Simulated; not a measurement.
# LuBi (Fm-3m): phonon-mediated transition temperature, part 2 of 2

Each step names its level of theory.

So far, log mean phonon energy ħω_log (meV): step 2 (resistivity: PseudoDojo files, PBEsol PseudoDojo norm-conserving) 10.2; step 3 (electron–phonon run: finite displacements, PBEsol) 10.2.

## Step 4: Electron–phonon run: spin–orbit coupling

Spin–orbit coupling splits bands near the Fermi level of heavy elements; the run uses the base functional.

This step: DFT PBEsol, spin-orbit coupling, plane waves, PAW; PAW set soft_1.

Input file input.yaml:

```yaml
crystal:
  lattice:
    - [0.0, 3.0674092755, 3.0674092755]
    - [3.0674092755, 0.0, 3.0674092755]
    - [3.0674092755, 3.0674092755, 0.0]
  atoms:
    - { symbol: Lu, position: [0.5, 0.5, 0.5] }
    - { symbol: Bi, position: [0.0, 0.0, 0.0] }
kpoints:
  mp_grid: { grid: [12, 12, 12] }
hamiltonian:
  xc: pbesol
  pseudopotentials: { kind: paw_fr, paw: { folder: soft_1 }, xc_functional: pbe }
scf:
  occupations: { method: methfessel_paxton, width: 0.2 }
output:
  eigenvalues: true
magnetization:
  noncollinear: true
  spin_orbit: true
phonons:
  method: dfpt
  qmesh: [4, 4, 4]
  temperatures: { t_max: 1000, t_step: 50 }
  qpath:
    path:
      - [[0.0, 0.0, 0.0], [0.5, 0.0, 0.5], [0.625, 0.25, 0.625]]
      - [[0.375, 0.375, 0.75], [0.0, 0.0, 0.0], [0.5, 0.5, 0.5], [0.5, 0.25, 0.75], [0.5, 0.0, 0.5]]
    npoints: 6
  electrical_resistivity:
    mesh: [16, 16, 16]
    temperatures: [20.0, 50.0, 80.0, 100.0, 150.0, 200.0, 273.0, 300.0, 400.0, 500.0, 600.0, 800.0]
  superconductivity: { mesh: [16, 16, 16], eliashberg_equations: false }
```

Launch:

```sh
dft run input.yaml --threads 16 --pin off --max-ram 92160MiB --backend cuda --events-out ev --progress --plain --runs-dir out --max-vram 78GiB
```

Numbers of over 12 decimals in the logs are rounded to 6 here.

Log:

```text
[...]
non-collinear run that drives no moment, with spin-orbit: no starting moment large enough to seed its density (crystal.atoms[].spin), no starting occupations that ask for one, no magnetisation constraint and no magnetic field, so the semilocal B_xc is pinned to zero
concurrent solve slots: 15 of 16 are kept, ahead of what memory takes: no pass of the eigensolver takes more rounds on 15
[...]
Crystal: 2 atoms, lattice volume = 57.723 Å³
Basis set: ecut = 420 eV, 1139 PW (Γ), exchange–correlation on 60×60×60 points (8 copies of the dense FFT grid, shifted against one another)
Bands: 48, of which v1, the nominal top of the filled ones, is band 40 counted from 1 (39 counted from 0)
Symmetry: 48 space group operations + 48 with time reversal
k-points: 72 of 1728
Projection manifold: j_resolved (fully-relativistic pseudo-atomic orbitals)
[...]
SCF iter   1: F=—  HF=-26916.377664 eV  |F-HF|=—  |Δ(HF+E_count)|=         —  Δρ=4.88e-2  dr2=1.71e0  dr2_m=0.00e0 (ungated)  ethr=3.10e-3  |M|=0.00e0 ∫|m|=0.00e0 μB  |m|>n=0.0e0 m-floor=0.0e0 τ_xc=0.0e0  β_m=0.30  ⟨swp⟩=7.7  Hψ=9447  notcnv=0
[...]
spin=Noncollinear: Kerker preconditioning applied to the charge; magnetization (m_x, m_y, m_z) channels mix plain (no charge-response kernel on spin).
SCF iter   2: F=—  HF=-26916.028868 eV  |F-HF|=—  |Δ(HF+E_count)|=   3.49e-1  S|Δr|=    0.00e0  Δρ=3.29e-2  dr2=7.99e-1  dr2_m=0.00e0 (ungated)  ethr=3.10e-3  |M|=0.00e0 ∫|m|=0.00e0 μB  |m|>n=0.0e0 m-floor=0.0e0 τ_xc=0.0e0  β_m=0.51  ⟨swp⟩=2.9  Hψ=3106  notcnv=0  defer=152
[...]
SCF iter  13: F=-26915.803170 eV  HF=-26915.803170 eV  |F-HF|=3.64e-12  |Δ(HF+E_count)|=  1.09e-11  S|Δr|=    0.00e0  Δρ=3.97e-8  dr2=3.68e-13  dr2_m=0.00e0 (ungated)  ethr=1.00e-12  |M|=0.00e0 ∫|m|=0.00e0 μB  |m|>n=0.0e0 m-floor=0.0e0 τ_xc=0.0e0  ⟨swp⟩=16.7  Hψ=13749  notcnv=0
SCF 1 converged in 13 iterations: F = -26915.803170 eV  dr2 = 3.68e-13
[...]
Projection manifold: j_resolved (fully-relativistic pseudo-atomic orbitals)
[...]
SCF 2 converged in 2 iterations: F = -26915.803170 eV  dr2 = 1.05e-12
[...]
SCF 3 converged in 13 iterations: F = -26915.803170 eV  dr2 = 3.64e-13
[...]
SCF converged after 13 iterations
[...]
vibrations of 64 cells: unjudged by the run; compare a larger repeat
[...]
--- Superconductivity: potentials and phonons of a 4×4×4 supercell ---
  pairing by harmonic phonons, in the closed forms alone; spin fluctuations are left out
           mesh         λ    ħω_log (meV)  μ* declared at (meV)
       16×16×16    0.1536           9.551               11.651
          8×8×8    0.1393           9.565               11.577
          4×4×4    0.2473           9.277               11.250
  λ by the species' shares of the modes' patterns: Lu 0.0774, Bi 0.0762
[...]
0.08      0.000         0.000             -             -             -             -              -
      0.10      0.000         0.000             -             -             -             -              -
      0.12      0.000         0.000             -             -             -             -              -
      0.13      0.000         0.000             -             -             -             -              -
      0.14      0.000         0.000             -             -             -             -              -
      0.16          -             -             -             -             -             -              -
      0.20          -             -             -             -             -             -              -
[...]
vibrations of 64 cells: unjudged by the run; compare a larger repeat
[...]
```

Run time: 2.8 min. Hardware: 1 × NVIDIA GB200 with 16 threads of Arm Neoverse V2, shared host; peak memory 17 GiB.

Numbers from this step:

```
zero point energy                                 : 0.03219 eV/cell
highest frequency, solved or plainly interpolated : 126.8 cm⁻¹
Debye temperature (second moment)                 : 171 K
resistivity at 300 K                              : 24.94 μΩ cm
coupling constant λ                               : 0.1536
density of states at the Fermi level              : 0.1857 states/eV a spin and cell
log mean phonon energy ħω_log                     : 9.551 meV
transport coupling constant λ_tr                  : 0.1677, 0.1677, 0.1677 (xx, yy, zz)
Drude plasma energy                               : 2.809, 2.809, 2.809 eV (xx, yy, zz)
resistivity times mean free path                  : 44.16, 44.16, 44.16 × 10⁻¹⁶ Ω m² (xx, yy, zz)
second-moment phonon energy ħω₂                   : 11.65 meV
coupling λ by branch                              : 0.023, 0.0205, 0.0227, 0.0304, 0.0317, 0.0253 (branches by rank of frequency)
```

An empty cell: under 1 mK by a formula, or no transition down to the floor of the Eliashberg search. Transition temperatures:

```tsv
μ*	McMillan Tc (K)	Allen–Dynes Tc (K)
0.08	-	-
0.1	-	-
0.12	-	-
0.13	-	-
0.14	-	-
0.16	-	-
0.2	-	-
```

The Eliashberg function α²F by phonon energy; read off at these points:

```tsv
phonon energy (meV)	α²F	α²F tr
0.5	0	0
1.0	1.0e-4	0
1.5	8.4e-4	2.7e-4
2.0	0.00146	8.6e-4
2.5	0.00246	0.00186
3.0	0.00378	0.00328
3.5	0.00550	0.00549
4.0	0.00861	0.00966
4.5	0.0356	0.0490
5.0	0.0774	0.0824
5.5	0.0427	0.0477
6.0	0.0320	0.0364
6.5	0.0258	0.0296
7.0	0.0220	0.0248
7.5	0.0195	0.0215
8.0	0.0177	0.0186
8.5	0.0165	0.0166
9.0	0.0155	0.0150
9.5	0.0149	0.0138
10.0	0.0152	0.0136
10.5	0.0181	0.0160
11.0	0.0188	0.0171
11.5	0.00213	0.00147
12.0	0.0144	0.0152
12.5	0.0259	0.0239
13.0	0.0390	0.0349
13.5	0.0885	0.0883
14.0	0.174	0.176
14.5	0.426	0.514
15.0	0.612	0.704
15.5	0.0292	0.0249
```

Eliashberg function α²F against phonon energy; read off at these points:

```tsv
phonon energy (meV)	α²F	Lu	Bi
0.5	0	0	0
1.0	1.0e-4	0	6.4e-5
1.5	8.4e-4	3.7e-4	4.7e-4
2.0	0.00146	6.8e-4	7.8e-4
2.5	0.00246	0.00117	0.00129
3.0	0.00378	0.00179	0.00199
3.5	0.00550	0.00260	0.00280
4.0	0.00861	0.00416	0.00446
4.5	0.0356	0.0179	0.0177
5.0	0.0774	0.0397	0.0376
5.5	0.0427	0.0220	0.0207
6.0	0.0320	0.0166	0.0155
6.5	0.0258	0.0135	0.0124
7.0	0.0220	0.0114	0.0105
7.5	0.0195	0.0102	0.00939
8.0	0.0177	0.00918	0.00848
8.5	0.0165	0.00856	0.00793
9.0	0.0155	0.00812	0.00742
9.5	0.0149	0.0078	0.0071
10.0	0.0152	0.00818	0.00709
10.5	0.0181	0.0105	0.00759
11.0	0.0188	0.0107	0.00805
11.5	0.00213	0.00140	7.3e-4
12.0	0.0144	0.00378	0.0105
12.5	0.0259	0.00948	0.0165
13.0	0.0390	0.0170	0.0220
13.5	0.0885	0.0416	0.0469
14.0	0.174	0.0861	0.0880
14.5	0.426	0.217	0.209
15.0	0.612	0.313	0.299
15.5	0.0292	0.0139	0.0153
```

Twice the integral of α²F/ω over this curve gives λ = 0.15, half of it from below 13.7 meV. The most distinct maxima of the Eliashberg function α²F (α²F) lie at 4.97 and 15.05 meV, the highest at 15.0 meV.

## Step 5: Outcome

* meshes: q 4×4×4, k 12×12×12, scattering 16×16×16
* coupling constant λ: 0.154
* log mean phonon energy ħω_log: 9.55 meV

In words: In the last run (PBEsol, spin–orbit coupling, q 4×4×4, k 12×12×12, scattering 16×16×16), with λ = 0.15 and ħω_log = 9.55 meV, Tc at μ* = 0.13 is under 1 mK by the formulas. In that run Allen and Dynes's formula gives no transition above 0.05 K at μ* = 0.10 or more. By the run's own test λ is not converged in the fine mesh: it moves by 9 % between the two finest. The run's transport test calls it not converged in the mesh; ρ(300 K) moves by 32 % in the component that moves most. Over the runs, λ takes the values 0.128, 0.128 and 0.154, in the order shown. μ* is a typed number, phonons are harmonic, and spin fluctuations are left out; with λ this near or under μ*(1 + 0.62 λ), the formulas give Tc only to its order of magnitude, or none.

[Logs are printed without paths, hosts, clocks, repeated set-up lines and the standing remarks that a program may print on its own settings, such as how far it seeks lower states.]

[Hosts, paths, dates, database ids (printed as entryN), source tags and the programs' standing remarks are cut or masked in the printed files.]
